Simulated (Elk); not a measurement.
# NaCoO2: which magnetic order is lowest

Aim: find out whether NaCoO2 carries moments, and which collinear order costs least.

Calculated with Elk 11.2.3 (patched build); PBE with U = 3.50 eV on Co d; all-electron APW+lo, Dirac cores, scalar-relativistic bands.

### 1. Starting point

The structure is trigonal, space group R-3m (No. 166). Conventional cell: a = 2.881 Å, b = 2.881 Å, c = 15.440 Å, α = 90.00°, β = 90.00°, γ = 120.00°. Nearest to Na lie 6 O at 2.30 Å. Nearest to Co lie 6 O at 1.93 Å. O has 3 Co at 1.93 Å and 3 Na at 2.30 Å nearest. Farther neighbours and most contacts between anions are not listed.

The cell comes from a database of computed structures and need not be the stable phase.

### 2. Order 1, typed as ferro +

Parallel moments need no larger cell; this start tests for a ferromagnetic state only. A Hubbard term is added for the open shell, at a value in common use.

Moments are seeded by fields in the spheres (the last three columns under atoms), set against the wanted direction and reduced each loop.

The input, elk.in:

```
tasks
  0

xctype
  20

rgkmax
  7.0

nempty
  8

swidth
  0.001837

reducebf
  0.6

epsengy
  1e-05

maxscl
  100

lmaxi
  3

lmaxo
  10

lmaxapw
  10

spinpol
  .true.

sppath
  './'

avec
  2.72249929233 1.57183569920 9.72576867628
  -2.72249929233 1.57183569920 9.72576867628
  0.00000000000 -3.14367139859 9.72576867628

atoms
  3
  'Na.in'
  1
  0.0000000000 0.0000000000 0.0000000000   0.000000 0.000000 0.000000
  'Co.in'
  1
  0.5000000000 0.5000000000 0.5000000000   0.000000 0.000000 -0.300000
  'O.in'
  2
  0.2305929400 0.2305929400 0.2305929400   0.000000 0.000000 0.000000
  0.7694070600 0.7694070600 0.7694070600   0.000000 0.000000 0.000000

ngridk
  10 10 10

dft+u
  1 1
  2 2 0.128623 0.000000
```

Started as:

```
OMP_NUM_THREADS=16 elk
```

Numbers of over 12 decimals in the logs are rounded to 6 here.

What it wrote:

```text
Warning(init1): few empty states an atom for a second variation :    8.000000000
 they are its basis, with spin, DFT+U, afieldc (12 by default), in Hartree-Fock and RDMFT; 30 and more for pressures
Warning(gndstate): core states of species 2 leak from the muffin-tin :   0.2629395089E-02

--- INFO.OUT ---
┌─────────────────────────┐
│ Elk code version 11.2.3 │
└─────────────────────────┘

All units are atomic (Hartree, Bohr, etc.)

┌─────────────────────────────────────────────────┐
│ Ground-state run starting from atomic densities │
└─────────────────────────────────────────────────┘

Lattice vectors :
   2.722499292       1.571835699       9.725768676
  -2.722499292       1.571835699       9.725768676
   0.000000000      -3.143671399       9.725768676

Reciprocal lattice vectors :
   1.153936995      0.6662258350      0.2153449431
  -1.153936995      0.6662258350      0.2153449431
 -0.1784727929E-17  -1.332451670      0.2153449431

Unit cell volume      :    249.7181506
Brillouin zone volume :   0.9933207211

Muffin-tin inner radius fraction :   0.1000000000E-01

Nuclei treated as point charges

Species : 1 (Na)
 parameters loaded from : Na.in
 name : sodium
 nuclear charge    :   -11.00000000
 electronic charge :    11.00000000
 atomic mass :    41907.78703
 muffin-tin radius :    2.200000000
 number of radial points in muffin-tin :    793
 inner part over the whole radius :   0.9883648912E-02
 number on inner part of muffin-tin    :    551
 approximate nuclear radius :   0.5574345702E-04
 number of mesh points to nuclear radius :    238
 atomic positions (lattice), magnetic fields (Cartesian) :
  1 :   0.00000000  0.00000000  0.00000000    0.00000000  0.00000000  0.00000000

Species : 2 (Co)
 parameters loaded from : Co.in
 name : cobalt
 nuclear charge    :   -27.00000000
 electronic charge :    27.00000000
 atomic mass :    107428.6517
 muffin-tin radius :    2.060203439
 number of radial points in muffin-tin :    993
 inner part over the whole radius :   0.9978532713E-02
 number on inner part of muffin-tin    :    698
 approximate nuclear radius :   0.7243775530E-04
 number of mesh points to nuclear radius :    336
 atomic positions (lattice), magnetic fields (Cartesian) :
  1 :   0.50000000  0.50000000  0.50000000    0.00000000  0.00000000 -0.30000000

Species : 3 (O)
 parameters loaded from : O.in
 name : oxygen
 nuclear charge    :   -8.000000000
 electronic charge :    8.000000000
 atomic mass :    29165.12205
 muffin-tin radius :    1.545152579
 number of radial points in muffin-tin :    593
 inner part over the whole radius :   0.9942448920E-02
 number on inner part of muffin-tin    :    406
 approximate nuclear radius :   0.5115538663E-04
 number of mesh points to nuclear radius :    175
 atomic positions (lattice), magnetic fields (Cartesian) :
  1 :   0.23059294  0.23059294  0.23059294    0.00000000  0.00000000  0.00000000
  2 :  -0.23059294 -0.23059294 -0.23059294    0.00000000  0.00000000  0.00000000

Total number of atoms per unit cell :    4
Total muffin-tin volume :    112.1360037
 ratio of muffin-tin to unit cell volume :   0.4490502730

Spin treatment :
 spin-polarised
 global magnetic field (Cartesian) :    0.000000000       0.000000000       0.000000000
 collinear magnetisation in z-direction

Number of Bravais lattice symmetries :   12
Number of crystal symmetries         :   12
Crystal has inversion symmetry
Real symmetric eigensolver will be used

k-point grid :     10    10    10
k-point offset :    0.000000000       0.000000000       0.000000000
k-point set is reduced with full crystal symmetry group
Total number of k-points :      116

Muffin-tin radius times maximum |G+k| :    7.000000000
 using average radius
Maximum |G+k| for APW functions       :    3.809260220
Maximum (1/2)|G+k|²                   :    7.255231712
Maximum |G| for potential and density :    12.00000000
Constant for pseudocharge density :    7
 order of it for each species :   14  14  14
 order of it for pair densities of each species (exact exchange by exxq0 0: 18) :   14  12   5
Radial integration step length :    1

G-vector grid sizes :     40    40    40
Number of G-vectors :     7321

Maximum angular momentum used for
 APW functions            :   10
 outer part of muffin-tin :   10
 inner part of muffin-tin :    3

Total nuclear charge    :   -54.00000000
Total core charge       :    18.00000000
Total valence charge    :    36.00000000
Total excess charge     :    0.000000000
Total electronic charge :    54.00000000

Effective Wigner radius, rₛ :    1.033528793

Number of empty states         :     32
Total number of valence states :    102
Total number of core states    :     18

Third-order local-orbitals added for an l without core states : T
Total number of local-orbitals :     49

Exchange-correlation functional :     20     0     0
 Perdew-Burke-Ernzerhof, Phys. Rev. Lett. 77, 3865 (1996)
 gradient requirement :    1
 generalised gradient approximation (GGA)

DFT+U calculation
 fully localised limit (FLL)
 see Phys. Rev. B 52, R5467 (1995)
 species : 2 (Co), l = 2, U =   0.12862300, J =   0.00000000

Smearing type :    3
 Fermi-Dirac
Smearing width :   0.1837000000E-02
Effective electronic temperature (K) :    580.0787206

Mixing type :    3
 Broyden mixing, J. Phys. A: Math. Gen. 17, L317 (1984)

Kohn-Sham potential initialised from atomic data

┌──────────────────────────────┐
│ Self-consistent loop started │
└──────────────────────────────┘

┌─────────────────┐
│ Loop number : 1 │
└─────────────────┘

Energies :
 Fermi                       :     0.143063
 sum of occupied eigenvalues :     -968.53260838127
 electron kinetic            :      1725.0920496272
 core electron kinetic       :      1508.6720470097
 Coulomb                     :     -3340.3906537258
 Coulomb potential           :     -2578.4488298215
 nuclear-nuclear             :     -280.96270306415
 electron-nuclear            :     -3550.1872879403
 Hartree                     :      490.75933727866
 Madelung                    :     -2051.1662388150
 xc potential                :     -114.97760215203
 xc effective B-field        :    -0.263013
 external B-field            :      0.000000
 exchange                    :     -89.146263368862
 correlation                 :     -2.205481
 DFT+U                       :     0.311472
 electron entropic           :    -0.69383678870851E-03
 total energy                :     -1706.3395702304
 (external B-field energy excluded from total)

Density of states at Fermi energy :    58.56300258
 (states/Hartree/unit cell)

Estimated indirect band gap :   0.7523598119E-03
 from k-point 51 to k-point 18
Estimated direct band gap   :   0.4961736573E-02
 at k-point 88

[...]
error                       :   0.2741276234E-02

Moments :
 interstitial                :   0.1441867481
 muffin-tins
  species : 1 (Na)
   atom 1                    :   0.1098340959E-01
  species : 2 (Co)
   atom 1                    :    3.459799745
  species : 3 (O)
   atom 1                    :   0.1733915846
   atom 2                    :   0.1733915846
 total in muffin-tins        :    3.817566324
 total moment                :    3.961753072

┌─────────────────┐
│ Loop number : 2 │
└─────────────────┘

Energies :
 Fermi                       :     0.159898
 sum of occupied eigenvalues :     -968.79411459967
 electron kinetic            :      1724.9494795724
 core electron kinetic       :      1508.7299429271
 Coulomb                     :     -3340.5861861301
 Coulomb potential           :     -2578.5475607561
 nuclear-nuclear             :     -280.96270306415
 electron-nuclear            :     -3550.4730219057
 Hartree                     :      490.84953883980
 Madelung                    :     -2051.3124057521
 xc potential                :     -114.93812775665
 xc effective B-field        :    -0.282663
 external B-field            :      0.000000
 exchange                    :     -89.176879980760
 correlation                 :     -2.204256
 DFT+U                       :     0.315134
 electron entropic           :    -0.53559947126075E-03
 total energy                :     -1706.7032447389
 (external B-field energy excluded from total)

Density of states at Fermi energy :    47.84434857
 (states/Hartree/unit cell)

Estimated indirect band gap :   0.1054753540E-03
 from k-point 65 to k-point 42
Estimated direct band gap   :   0.4165223640E-02
 at k-point 15

Charges :
 core                        :    18.00000000
 valence                     :    36.00000000
 interstitial                :    4.241988254
 muffin-tins (core leakage)
  species : 1 (Na)
   atom 1                    :    10.11885081     ( -0.9715866112E-07)
  species : 2 (Co)
   atom 1                    :    24.54405951     (  0.2731105317E-02)
  species : 3 (O)
   atom 1                    :    7.547550709     ( -0.5576201545E-07)
   atom 2                    :    7.547550709     ( -0.5576201545E-07)
 total in muffin-tins        :    49.75801175
 total calculated charge     :    53.99726917
 total charge                :    54.00000000
 error                       :   0.2730830993E-02

Moments :
 interstitial                :   0.1138572880
 muffin-tins
  species : 1 (Na)
   atom 1                    :   0.8327135512E-02
  species : 2 (Co)
   atom 1                    :    3.579622076
  species : 3 (O)
   atom 1                    :   0.1490971934
   atom 2                    :   0.1490971934
 total in muffin-tins        :    3.886143599
 total moment                :    4.000000887

RMS change in Kohn-Sham potential (target) :    2.480222552     (  0.1000000000E-05)
Absolute change in total energy (target)   :   0.3636745085     (  0.1000000000E-04)

[... loops 3 to 25 left out ...]

┌──────────────────┐
│ Loop number : 26 │
└──────────────────┘

Energies :
 Fermi                       :     0.232427
 sum of occupied eigenvalues :     -962.71428178854
 electron kinetic            :      1727.2231204779
 core electron kinetic       :      1508.4877675011
 Coulomb                     :     -3342.6086412834
 Coulomb potential           :     -2571.6682355112
 nuclear-nuclear             :     -280.96270306415
 electron-nuclear            :     -3561.3690186510
 Hartree                     :      499.72308043183
 Madelung                    :     -2056.7745235278
 xc potential                :     -118.14915679818
 xc effective B-field        :    -0.120010
 external B-field            :      0.000000
 exchange                    :     -89.094263321010
 correlation                 :     -2.226238
 DFT+U                       :     0.362893
 electron entropic           :    -0.64261838204274E-03
 total energy                :     -1706.3437709660
 (external B-field energy excluded from total)

Density of states at Fermi energy :    60.37718016
 (states/Hartree/unit cell)

Estimated indirect band gap :   0.2571636999E-03
 from k-point 68 to k-point 29
Estimated direct band gap   :   0.2827998458E-02
 at k-point 25

Charges :
 core                        :    18.00000000
 valence                     :    36.00000000
 interstitial                :    4.438201169
 muffin-tins (core leakage)
  species : 1 (Na)
   atom 1                    :    10.17664653     ( -0.9715865534E-07)
  species : 2 (Co)
   atom 1                    :    25.34893305     (  0.2629395356E-02)
  species : 3 (O)
   atom 1                    :    7.018109624     ( -0.5002705539E-07)
   atom 2                    :    7.018109624     ( -0.5002705539E-07)
 total in muffin-tins        :    49.56179883
 total calculated charge     :    53.99736747
 total charge                :    54.00000000
 error                       :   0.2632525936E-02

Moments :
 interstitial                :   0.4375139999E-01
 muffin-tins
  species : 1 (Na)
   atom 1                    :   0.9774069807E-02
  species : 2 (Co)
   atom 1                    :    2.009363658
  species : 3 (O)
   atom 1                    :  -0.3144529382E-01
   atom 2                    :  -0.3144529382E-01
 total in muffin-tins        :    1.956247141
 total moment                :    1.999998541

RMS change in Kohn-Sham potential (target) :   0.2425190932E-06 (  0.1000000000E-05)
Absolute change in total energy (target)   :   0.3253270506E-05 (  0.1000000000E-04)

Convergence targets achieved

┌──────────────────┐
│ Loop number : 27 │
└──────────────────┘

Energies :
 Fermi                       :     0.232427
 sum of occupied eigenvalues :     -962.71428527306
 electron kinetic            :      1727.2231263669
 core electron kinetic       :      1508.4877665335
 Coulomb                     :     -3342.6086488091
 Coulomb potential           :     -2571.6682319261
 nuclear-nuclear             :     -280.96270306415
 electron-nuclear            :     -3561.3690372646
 Hartree                     :      499.72309151967
 Madelung                    :     -2056.7745328460
 xc potential                :     -118.14916926580
 xc effective B-field        :    -0.120010
 external B-field            :      0.000000
 exchange                    :     -89.094263906537
 correlation                 :     -2.226238
 DFT+U                       :     0.362893
 electron entropic           :    -0.64261828337570E-03
 total energy                :     -1706.3437731612
 (external B-field energy excluded from total)

Density of states at Fermi energy :    60.37716871
 (states/Hartree/unit cell)

Estimated indirect band gap :   0.2571729423E-03
 from k-point 68 to k-point 29
Estimated direct band gap   :   0.2827996071E-02
 at k-point 25

Charges :
 core                        :    18.00000000
 valence                     :    36.00000000
 interstitial                :    4.438201020
 muffin-tins (core leakage)
  species : 1 (Na)
   atom 1                    :    10.17664651     ( -0.9715865401E-07)
  species : 2 (Co)
   atom 1                    :    25.34893349     (  0.2629395089E-02)
  species : 3 (O)
   atom 1                    :    7.018109491     ( -0.5002656556E-07)
   atom 2                    :    7.018109491     ( -0.5002656556E-07)
 total in muffin-tins        :    49.56179898
 total calculated charge     :    53.99736747
 total charge                :    54.00000000
 error                       :   0.2632525675E-02

Moments :
 interstitial                :   0.4375116384E-01
 muffin-tins
  species : 1 (Na)
   atom 1                    :   0.9774059970E-02
  species : 2 (Co)
   atom 1                    :    2.009363708
  species : 3 (O)
   atom 1                    :  -0.3144519540E-01
   atom 2                    :  -0.3144519540E-01
 total in muffin-tins        :    1.956247377
 total moment                :    1.999998541

┌──────────────────────────────┐
│ Self-consistent loop stopped │
└──────────────────────────────┘

Warning : core states of species 2 leak from the muffin-tin :   0.2629395089E-02

Wrote STATE.OUT
```

The job ended after 6.9 min (16 threads of Arm Neoverse V2, shared host; peak memory 1.5 GiB; 75 min of CPU time).

Spin moment in the muffin-tin sphere by atom:

```
atom  spin moment in the muffin-tin sphere (μB)
 Na1                                       0.01
 Co2                                       2.01
  O3                                      -0.03
  O4                                      -0.03
```

Read from the output:

| Item | Value |
| --- | --- |
| density of states at the Fermi level | 2.219 states/eV/cell |
| moment between the spheres | 0.04375 μB |
| magnetization | 2.000 μB |
| final state | ferromagnetic |

After 27 cycles the largest moment stands at 2.01 μB.

(Part 1 of 2 ends here.)

[Logs and program files are shortened in this print: banners, set-up blocks, solver, clock and traceback lines can be left out without a mark of their own.]

[Logs are printed without paths, hosts, clocks, repeated set-up lines and the standing remarks that a program may print on its own settings, such as how far it seeks lower states.]

[Hosts, paths, dates, database ids (printed as entryN), source tags and the programs' standing remarks are cut or masked in the printed files.]

[Where a cell is said to come from a database of computed structures, the database is the Materials Project.]
